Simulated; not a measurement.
# Calculated records

## AgCl (Chlorargyrite, Fm-3m) at temperature and pressure

The structure is cubic, space group Fm-3m (No. 225). Conventional cell: a = 5.539 Å, b = 5.539 Å, c = 5.539 Å, α = 90.00°, β = 90.00°, γ = 90.00°. Nearest to Ag lie 6 Cl at 2.77 Å. Cl has 6 Ag at 2.77 Å nearest. Farther neighbours and most contacts between anions are not listed.

```
Ag Cl
1.0
     0.00000    2.76948    2.76948
     2.76948    0.00000    2.76948
     2.76948    2.76948    0.00000
Ag Cl
1 1
Direct
  0.00000 0.00000 0.00000
  0.50000 0.50000 0.50000
```

* method: DFT RPBE, scalar-relativistic, plane waves, PAW
* program: unnamed code
* settings of one run: cutoff 487.2 eV, 8×8×8 k-mesh, fixed occupations, highest temperature 500 K, 4×4×4 q-mesh
* cost: 9 runs, 11 min in all on 4 threads of Arm Neoverse V2, shared host (the runs of this entry)
* notes: The database entry behind the starting cell differs from later determinations by our own check (an axis about 1.4 % short against later determinations). The program’s warnings: thermal expansion settings. Between 298.15 and 500 K the bulk modulus falls by 44 % and the Grüneisen parameter grows; in this range the quasi-harmonic approximation, which lacks anharmonicity at fixed volume, tends to overshoot. The study on the 4×4×4 q-mesh at 20 GPa stopped because modes went imaginary in one of its cells, a sign that the phase is near an instability or that the meshes are too coarse for it.
* settings of these figures: RPBE, 487.2 eV, k 8×8×8, q 4×4×4, 5 GPa
* C_P at 298 K: 26.13 J/mol-atom/K
* entropy at 298 K: 49.44 J/mol-atom/K
* isothermal bulk modulus at 298 K: 40.77 GPa
* volume at 298 K: 21.79 Å³/atom

No expansion can be quoted for AgCl (Chlorargyrite): by the log the coefficient moves by up to 268 × 10⁻⁶/K with the way the phonon sums are taken, more than any value in its table, so a denser q-mesh is needed. At some temperatures (first at 450 K) the program's own estimate of the fit error is large against the linear coefficients, so those rows are unreliable.

[Logs are printed without paths, hosts, clocks, repeated set-up lines and the standing remarks that a program may print on its own settings, such as how far it seeks lower states.]

[Hosts, paths, dates, database ids (printed as entryN), source tags and the programs' standing remarks are cut or masked in the printed files.]

[A step with changed settings may run another functional than the one named; its input shows which.]
